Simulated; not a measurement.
# TiS2 (P-3m1): zone-centre modes under pressure, part 2 of 3

Wanted: Grüneisen parameters and pressure coefficients of the modes of TiS2 (P-3m1).

DFT PBEsol+D3(BJ), scalar-relativistic, plane waves, PAW; PAW set soft_1.

So far. Step 4 (Tight relaxation): The largest force component left is 0.070 meV/Å and the pressure is -0.001 GPa, within the tolerances set. The cell now holds 16.77 Å³/atom.

The database entry behind the starting cell is an old determination (1949), so it need not match the best structure at ambient conditions.

### 5. Zone-centre response at rest

The force constants come from the linear response of the density to a displacement.

The modes at rest are the reference of the series.

input.yaml reads:

```yaml
crystal:
  lattice:
    - [3.2977513784, 0.0, 0.0]
    - [-1.6488756892, 2.8559364691, 0.0]
    - [0.0, 0.0, 5.3428729021]
  atoms:
    - { symbol: S, position: [0.3333333333, 0.6666666667, 0.2686149881] }
    - { symbol: S, position: [0.6666666667, 0.3333333333, 0.7313850119] }
    - { symbol: Ti, position: [0.0, 0.0, 0.0] }
kpoints:
  mp_grid: { grid: [15, 15, 8] }
hamiltonian:
  xc: pbesol
  dispersion: d3bj
  pseudopotentials: { kind: paw, paw: { folder: soft_1 }, xc_functional: pbe }
scf:
  occupations: { method: methfessel_paxton, width: 0.2 }
output:
  eigenvalues: true
phonons:
  method: dfpt
```

Launch:

```
$ dft run input.yaml --threads 4 --pin off --max-ram 10240MiB --backend cpu --events-out ev --progress --plain --runs-dir out
```

Numbers of over 12 decimals in the logs are rounded to 6 here.

The log of the run:

```text
[...]
Crystal: 3 atoms, lattice volume = 50.320 Å³
Basis set: ecut = 420 eV, 989 PW (Γ), exchange–correlation on 48×48×72 points (8 copies of the dense FFT grid, shifted against one another)
Bands: 16, of which v1, the nominal top of the filled ones, is band 12 counted from 1 (11 counted from 0)
Symmetry: 12 space group operations
k-points: 488 of 1800 (irreducible under 2 space group operations, time reversal used)
[...]
SCF iter   1: F=—  HF=-4251.084417 eV  |F-HF|=—  |Δ(HF+E_count)|=         —  Δρ=1.07e-1  dr2=1.79e1  ethr=3.10e-3  ⟨swp⟩=5.3  Hψ=41574  notcnv=0
[...]
SCF iter  11: F=-4248.845965 eV  HF=-4248.845965 eV  |F-HF|=2.73e-12  |Δ(HF+E_count)|=  1.38e-10  S|Δr|=    0.00e0  Δρ=1.37e-7  dr2=7.99e-12  ethr=1.00e-12  ⟨swp⟩=7.9  Hψ=42255  notcnv=0
the search or the solves at the SCF's close seem to have found levels that the self-consistency loop had missed (the run counts 7). By its estimate they hold under 1e-12 electrons; where the run keeps them, the occupations were computed again with them
SCF 1 converged in 11 iterations: F = -4248.845965 eV  dr2 = 7.99e-12
[...]
DFPT response loops at Γ: preconditioner auto → Kerker (q_TF=auto, 2.412 Å⁻¹) (partly filled bands, converged f_vac=0.000); β = 1.00, the filter's whole step (`scf.mixing.beta` (0.50) is not read by the response loops under this deck's `scf.mixing.preconditioner`; to damp them name `kerker` or `kerker_dos`, under which they read `scf.mixing.beta`, and type it under 1.00, their step now; both keys bind the ground state too); Broyden in place of MSR1
SCF converged after 11 iterations
[...]
Free energy (F): -4248.845965 eV
[...]
Internal energy: -4248.847114 eV  (E = F + TS)
E sigma→0 (E₀):  -4248.846252 eV
Entropy (-TS):   0.001149 eV (0.383 meV/atom)
Fermi energy:    9.576865 eV
[...]
--- Band table (eV; the first three rows and the last of 488) ---
  k-point 0: bands = [... 8 lower, 6.8284, 9.9276, 9.9276, 10.0683, 10.2154, 10.2154, 10.4254, 13.1172]
  k-point 1: bands = [... 8 lower, 6.8422, 9.4076, 9.8629, 9.8629, 10.2114, 10.2114, 10.8328, 13.2125]
  k-point 2: bands = [... 8 lower, 6.8768, 8.4172, 9.7193, 9.7193, 10.1967, 10.1967, 11.1457, 13.4408]
  k-point 487: bands = [... 8 lower, 5.9573, 6.3885, 6.8778, 7.6971, 10.6900, 11.4098, 11.7390, 12.8027]
--- Phonons (Γ-DFPT): 4 representative perturbations + reference, on 488 of 1800 k-points (Σ response iterations 12) ---
  k mesh reduced under 2 symmetry operations, with k and −k counted as one. Each operation leaves every solved perturbation unchanged. A smaller set is not used because it would not reduce the number of displacements times k-points to solve
  ASR residual: 6.201e-5 → 0.000e0 eV/Å²; symmetrization residual: 9.800e-6 eV/Å²
  pairwise dispersion correction: d3bj (s6 = 1.0, s8 = 2.9491, a1 = 0.4466, a2_bohr = 6.1742), with the weights of each atom's references fixed at the reference crystal's, and the forces and stress that the weights' published response gives there kept as a pressure on the atom's counted neighbours (hamiltonian.dispersion)
  ASR residual per site (eV/Å²): 3.46e-6 3.46e-6 6.20e-5
  Γ frequencies (cm⁻¹): 0.00 0.00 0.00 205.27 205.27 249.95 249.95 353.03 403.00
  non-analytic LO–TO correction: not included (Born effective charges unavailable; polar crystals: no LO–TO splitting at Γ)
```

Run time: 42 s. Hardware: 4 threads of Arm Neoverse V1, shared host; peak memory 1.4 GiB; 2.6 min of CPU time.

The column dr2 measures how far the density is from self-consistency, as an energy; F and HF (Harris–Foulkes) agree once it is small.

Numbers from this step:

| Item | Value |
| --- | --- |
| sum-rule residual before enforcement | 6.20e-5 eV/Å² |
| point group | -3m |
| highest optical mode at the zone centre (no LO-TO term) | 403 cm⁻¹ |
| lowest optical zone-centre mode | 205.3 cm⁻¹ |

Patterns of degenerate modes are one choice out of their space. Modes at Γ, with each element's share of the kinetic energy:

```
mode  frequency (cm⁻¹)  symmetry  S %  Ti %
   1               0.0  acoustic   57    43
   2               0.0  acoustic   57    43
   3               0.0  acoustic   57    43
   4             205.3        Eu   43    57
   5             205.3        Eu   43    57
   6             249.9        Eg  100     0
   7             249.9        Eg  100     0
   8             353.0       A1g  100     0
   9             403.0       A2u   43    57
```

Displacements in mode 5 (205.3 cm⁻¹), the largest set to 1:
```
S1  -0.75 -0.21  0.00
S2  -0.75 -0.21  0.00
Ti3  1.00  0.28  0.00
```

Displacements in mode 9 (403.0 cm⁻¹), the largest set to 1:
```
S1   0.00  0.00 -0.75
S2   0.00  0.00 -0.75
Ti3  0.00  0.00  1.00
```

Before it was imposed, the acoustic sum rule was missed by 6.2e-5 eV/Å². Small misses are needed for a sound result but don't prove that mesh and cutoff are converged. The lowest optical mode is real, 205 cm⁻¹.

### 6. Relaxation of a member: 1.06 times the volume at rest

The cell is set to 1.06 times the volume at rest, and shape and atoms relax at that volume.

input.yaml, the sections that differ from step 5:

```yaml
crystal:
  lattice:
    - [3.3489086011, 0.0, 0.0]
    - [-1.6744543005, 2.9002399236, 0.0]
    - [0.0, 0.0, 5.4917396444]
  atoms:
    - { symbol: S, position: [0.3333333333, 0.6666666667, 0.2619318992] }
    - { symbol: S, position: [0.6666666667, 0.3333333333, 0.7380681008] }
    - { symbol: Ti, position: [0.0, 0.0, 0.0] }
output:
  forces: true
  stress: true
  eigenvalues: true
relax:
  adjacent_minimum: "off"
  f_tol: 0.001
  max_steps: 60
  cell: { stress_tol: 0.01, fix: [volume] }
# kpoints, hamiltonian, scf: as in step 5
# phonons: removed
```

The log of the run:

```text
[...]
Crystal: 3 atoms, lattice volume = 53.339 Å³
Basis set: ecut = 420 eV, 1063 PW (Γ), exchange–correlation on 48×48×80 points (8 copies of the dense FFT grid, shifted against one another)
Bands: 16, of which v1, the nominal top of the filled ones, is band 12 counted from 1 (11 counted from 0)
Symmetry: 12 space group operations
[...]
k-points: 192 of 1800
[...]
--- Relaxed structure (4 steps of the walk, 4 accepted, 1 SCFs on fresh bases) ---
[...]
cell:  # Å, volume = 53.3393 Å³
    - [3.339934, -2.8790180822642317e-11, -5.76834775254286e-19]
    - [-1.669967, 2.892467, 2.88417387627146e-19]
    - [-9.459279964941466e-19, 0, 5.521294]
  atoms:
    - { symbol: S, position: [0.333333, 0.666667, 0.258434] }
    - { symbol: S, position: [0.666667, 0.333333, 0.741566] }
    - { symbol: Ti, position: [0, 0, 4.211715748386403e-19] }
[key lines of the parts left out:]
SCF converged after 5 iterations
Free energy (F): -4248.819106 eV
Fermi energy:    8.699230 eV
P = ⅓ Tr σ = -2.5895 GPa (-25.895 kbar)
```

Elapsed: 12 s, on 4 threads; peak memory 0.46 GiB; 46 s of CPU time.

Relaxation path:

```
step  energy less that of the first step (eV)  largest force component (eV/Å)  pressure (GPa)  volume (Å³)
   1                                   0.0000                          0.2161           -3.89        53.34
   2                                  -0.0040                          0.0306           -2.47        53.34
   3                                  -0.0041                          0.0016           -2.59        53.34
   4                                  -0.0041                          0.0000           -2.59        53.34
  5*                                  -0.0041                          0.0000           -2.59        53.34
```

Relaxation steps marked * repeat the geometry before them on a plane-wave basis chosen anew for their cell, so energy and pressure can jump there.

The run keeps the 12 symmetry operations that it works with, so distortions that break them were not tested.

```
conventional cell, symmetrised  before  after  change
                         a (Å)   3.349  3.340  -0.3 %
                         b (Å)   3.349  3.340  -0.3 %
                         c (Å)   5.492  5.521  +0.5 %
              volume (Å³/atom)   17.78  17.78  +0.0 %
```

The atoms that moved most (Å, as changes of fractional coordinates times the final cell):

```
atom     dx     dy      dz  length
  S1  0.000  0.000  -0.019   0.019
  S2  0.000  0.000   0.019   0.019
```

The relaxed structure:

```cif
data_structure
_symmetry_space_group_name_H-M 'P 1'
_symmetry_Int_Tables_number 1
_cell_length_a 3.3399
_cell_length_b 3.3399
_cell_length_c 5.5213
_cell_angle_alpha 90.000
_cell_angle_beta 90.000
_cell_angle_gamma 120.000
_cell_volume 53.34
loop_
_atom_site_label
_atom_site_type_symbol
_atom_site_fract_x
_atom_site_fract_y
_atom_site_fract_z
_atom_site_occupancy
S1 S 0.33333 0.66667 0.25843 1
S2 S 0.66667 0.33333 0.74157 1
Ti3 Ti 0.00000 0.00000 0.00000 1
```

Numbers from this step:

```
pressure        : -2.589 GPa
volume per atom : 17.78 Å³
```

The largest force component left is 0.0045 meV/Å, at a pressure of -2.59 GPa.

### 7. Modes of this member: 1.06 times the volume at rest

The zone-centre modes follow for 1.06 times the volume at rest.

input.yaml, the sections that differ from step 6:

```yaml
crystal:
  lattice:
    - [3.3399335832, 0.0, 0.0]
    - [-1.6699667916, 2.89246733, 0.0]
    - [0.0, 0.0, 5.5212939359]
  atoms:
    - { symbol: S, position: [0.3333333333, 0.6666666667, 0.258433562] }
    - { symbol: S, position: [0.6666666667, 0.3333333333, 0.741566438] }
    - { symbol: Ti, position: [0.0, 0.0, 0.0] }
output:
  eigenvalues: true
phonons:
  method: dfpt
# kpoints, hamiltonian, scf: as in step 6
# relax: removed
```

The log of the run:

```text
[...]
Crystal: 3 atoms, lattice volume = 53.339 Å³
Basis set: ecut = 420 eV, 1051 PW (Γ), exchange–correlation on 48×48×80 points (8 copies of the dense FFT grid, shifted against one another)
Bands: 16, of which v1, the nominal top of the filled ones, is band 12 counted from 1 (11 counted from 0)
Symmetry: 12 space group operations
k-points: 488 of 1800 (irreducible under 2 space group operations, time reversal used)
[...]
SCF iter   1: F=—  HF=-4250.811142 eV  |F-HF|=—  |Δ(HF+E_count)|=         —  Δρ=9.73e-2  dr2=1.58e1  ethr=3.10e-3  ⟨swp⟩=5.4  Hψ=41872  notcnv=0
[...]
SCF iter  12: F=-4248.819106 eV  HF=-4248.819106 eV  |F-HF|=0.00e0  |Δ(HF+E_count)|=  1.82e-11  S|Δr|=    0.00e0  Δρ=4.76e-8  dr2=1.47e-12  ethr=1.00e-12  ⟨swp⟩=6.9  Hψ=37443  notcnv=0
[...]
SCF 1 converged in 12 iterations: F = -4248.819106 eV  dr2 = 1.47e-12
[...]
SCF converged after 12 iterations
[...]
Free energy (F): -4248.819106 eV
[...]
Internal energy: -4248.821157 eV  (E = F + TS)
E sigma→0 (E₀):  -4248.819619 eV
Entropy (-TS):   0.002051 eV (0.684 meV/atom)
Fermi energy:    8.699230 eV
[...]
--- Band table (eV; the first three rows and the last of 488) ---
  k-point 0: bands = [... 8 lower, 5.9408, 8.8983, 8.9495, 8.9495, 9.2687, 9.2687, 9.5685, 12.2875]
  k-point 1: bands = [... 8 lower, 5.9499, 8.3776, 8.9083, 8.9083, 9.2656, 9.2656, 9.8635, 12.3522]
  k-point 2: bands = [... 8 lower, 5.9724, 7.4846, 8.8141, 8.8141, 9.2561, 9.2561, 10.1542, 12.5087]
  k-point 487: bands = [... 8 lower, 5.2634, 5.5989, 6.0533, 6.8639, 9.7540, 10.4224, 10.6982, 11.7702]
[...]
ASR residual: 1.934e-5 → 0.000e0 eV/Å²; symmetrization residual: 4.833e-6 eV/Å²
[...]
ASR residual per site (eV/Å²): 1.93e-5 1.93e-5 1.74e-5
  Γ frequencies (cm⁻¹): 0.00 0.00 0.00 184.42 184.42 243.90 243.90 338.02 382.85
[...]
```

It took 45 s on 4 threads; peak memory 1.4 GiB.

This step gave:

- sum-rule residual before enforcement: 1.93e-5 eV/Å²
- highest optical mode at the zone centre (no LO-TO term): 382.9 cm⁻¹
- lowest optical zone-centre mode: 184.4 cm⁻¹

Patterns of degenerate modes are one choice out of their space. The modes at Γ (shares of kinetic energy by element, %):

```
mode  frequency (cm⁻¹)  symmetry  S %  Ti %
   1               0.0  acoustic   57    43
   2               0.0  acoustic   57    43
   3               0.0  acoustic   57    43
   4             184.4        Eu   43    57
   5             184.4        Eu   43    57
   6             243.9        Eg  100     0
   7             243.9        Eg  100     0
   8             338.0       A1g  100     0
   9             382.9       A2u   43    57
```

The lowest optical mode is real, 184 cm⁻¹, and the highest lies at 382.9 cm⁻¹.

For the highest optical mode at the zone centre (no LO-TO term), step 5 gave 403 cm⁻¹; this run, with volume ratio 1.06, gives 383 cm⁻¹ (-5 %).

### 8. Relaxation of a member: 0.9 times the volume at rest

The cell is set to 0.9 times the volume at rest, and shape and atoms relax at that volume.

input.yaml, the sections that differ from step 7:

```yaml
crystal:
  lattice:
    - [3.1954803388, 0.0, 0.0]
    - [-1.5977401694, 2.7673671507, 0.0]
    - [0.0, 0.0, 5.121307749]
  atoms:
    - { symbol: S, position: [0.3333333333, 0.6666666667, 0.2809689619] }
    - { symbol: S, position: [0.6666666667, 0.3333333333, 0.7190310381] }
    - { symbol: Ti, position: [0.0, 0.0, 0.0] }
output:
  forces: true
  stress: true
  eigenvalues: true
relax:
  adjacent_minimum: "off"
  f_tol: 0.001
  max_steps: 60
  cell: { stress_tol: 0.01, fix: [volume] }
# kpoints, hamiltonian, scf: as in step 7
# phonons: removed
```

The log of the run:

```text
[...]
Crystal: 3 atoms, lattice volume = 45.288 Å³
Basis set: ecut = 420 eV, 905 PW (Γ), exchange–correlation on 48×48×72 points (8 copies of the dense FFT grid, shifted against one another)
Bands: 16, of which v1, the nominal top of the filled ones, is band 12 counted from 1 (11 counted from 0)
Symmetry: 12 space group operations
[...]
k-points: 192 of 1800
[...]
k-point 191: bands = [... 8 lower, 6.9221, 7.3138, 9.0329, 9.0329, 12.9113, 12.9113, 13.1723, 16.1711]
--- Relaxed structure (4 steps of the walk, 4 accepted, 1 SCFs on fresh bases) ---
[...]
cell:  # Å, volume = 45.2881 Å³
    - [3.195784, 0.0, 0]
    - [-1.597892, 2.767631, 0]
    - [0, 0, 5.120333]
  atoms:
    - { symbol: S, position: [0.333333, 0.666667, 0.283886] }
    - { symbol: S, position: [0.666667, 0.333333, 0.716114] }
    - { symbol: Ti, position: [0, 0, 0] }
[key lines of the parts left out:]
SCF converged after 5 iterations
Free energy (F): -4248.731056 eV
Fermi energy:    11.280689 eV
P = ⅓ Tr σ = 8.2373 GPa (82.373 kbar)
```

The job ended after 11 s (4 threads; peak memory 0.44 GiB; 41 s of CPU time).

The steps of the relaxation:

```
step  energy less that of the first step (eV)  largest force component (eV/Å)  pressure (GPa)  volume (Å³)
   1                                   0.0000                          0.2675            9.52        45.29
   2                                  -0.0040                          0.0024            8.23        45.29
   3                                  -0.0040                          0.0001            8.24        45.29
   4                                  -0.0040                          0.0000            8.24        45.29
  5*                                  -0.0040                          0.0000            8.24        45.29
```

Relaxation steps marked * repeat the geometry before them on a plane-wave basis chosen anew for their cell, so energy and pressure can jump there.

The run keeps the 12 symmetry operations that it works with, so distortions that break them were not tested.

```
conventional cell, symmetrised  before  after  change
                         a (Å)   3.195  3.196  +0.0 %
                         b (Å)   3.195  3.196  +0.0 %
                         c (Å)   5.121  5.120  -0.0 %
              volume (Å³/atom)   15.10  15.10  +0.0 %
```

The atoms that moved most (Å, as changes of fractional coordinates times the final cell):

```
atom     dx     dy      dz  length
  S2  0.000  0.000  -0.015   0.015
  S1  0.000  0.000   0.015   0.015
```

The relaxed structure:

```xyz
3
Lattice="3.1958 0.0000 0.0000 -1.5979 2.7676 0.0000 0.0000 0.0000 5.1203" Properties=species:S:1:pos:R:3 pbc="T T T"
S     0.0000    1.8451    1.4536
S     1.5979    0.9225    3.6667
Ti    0.0000    0.0000    0.0000
```

Numbers from this step:

| Property | Result |
| --- | --- |
| pressure | 8.237 GPa |
| volume per atom | 15.10 Å³ |

The largest force component left is 0.0075 meV/Å, at a pressure of 8.24 GPa.

(Part 2 of 3 ends here.)

[Logs are printed without paths, hosts, clocks, repeated set-up lines and the standing remarks that a program may print on its own settings, such as how far it seeks lower states.]

[Hosts, paths, dates, database ids (printed as entryN), source tags and the programs' standing remarks are cut or masked in the printed files.]
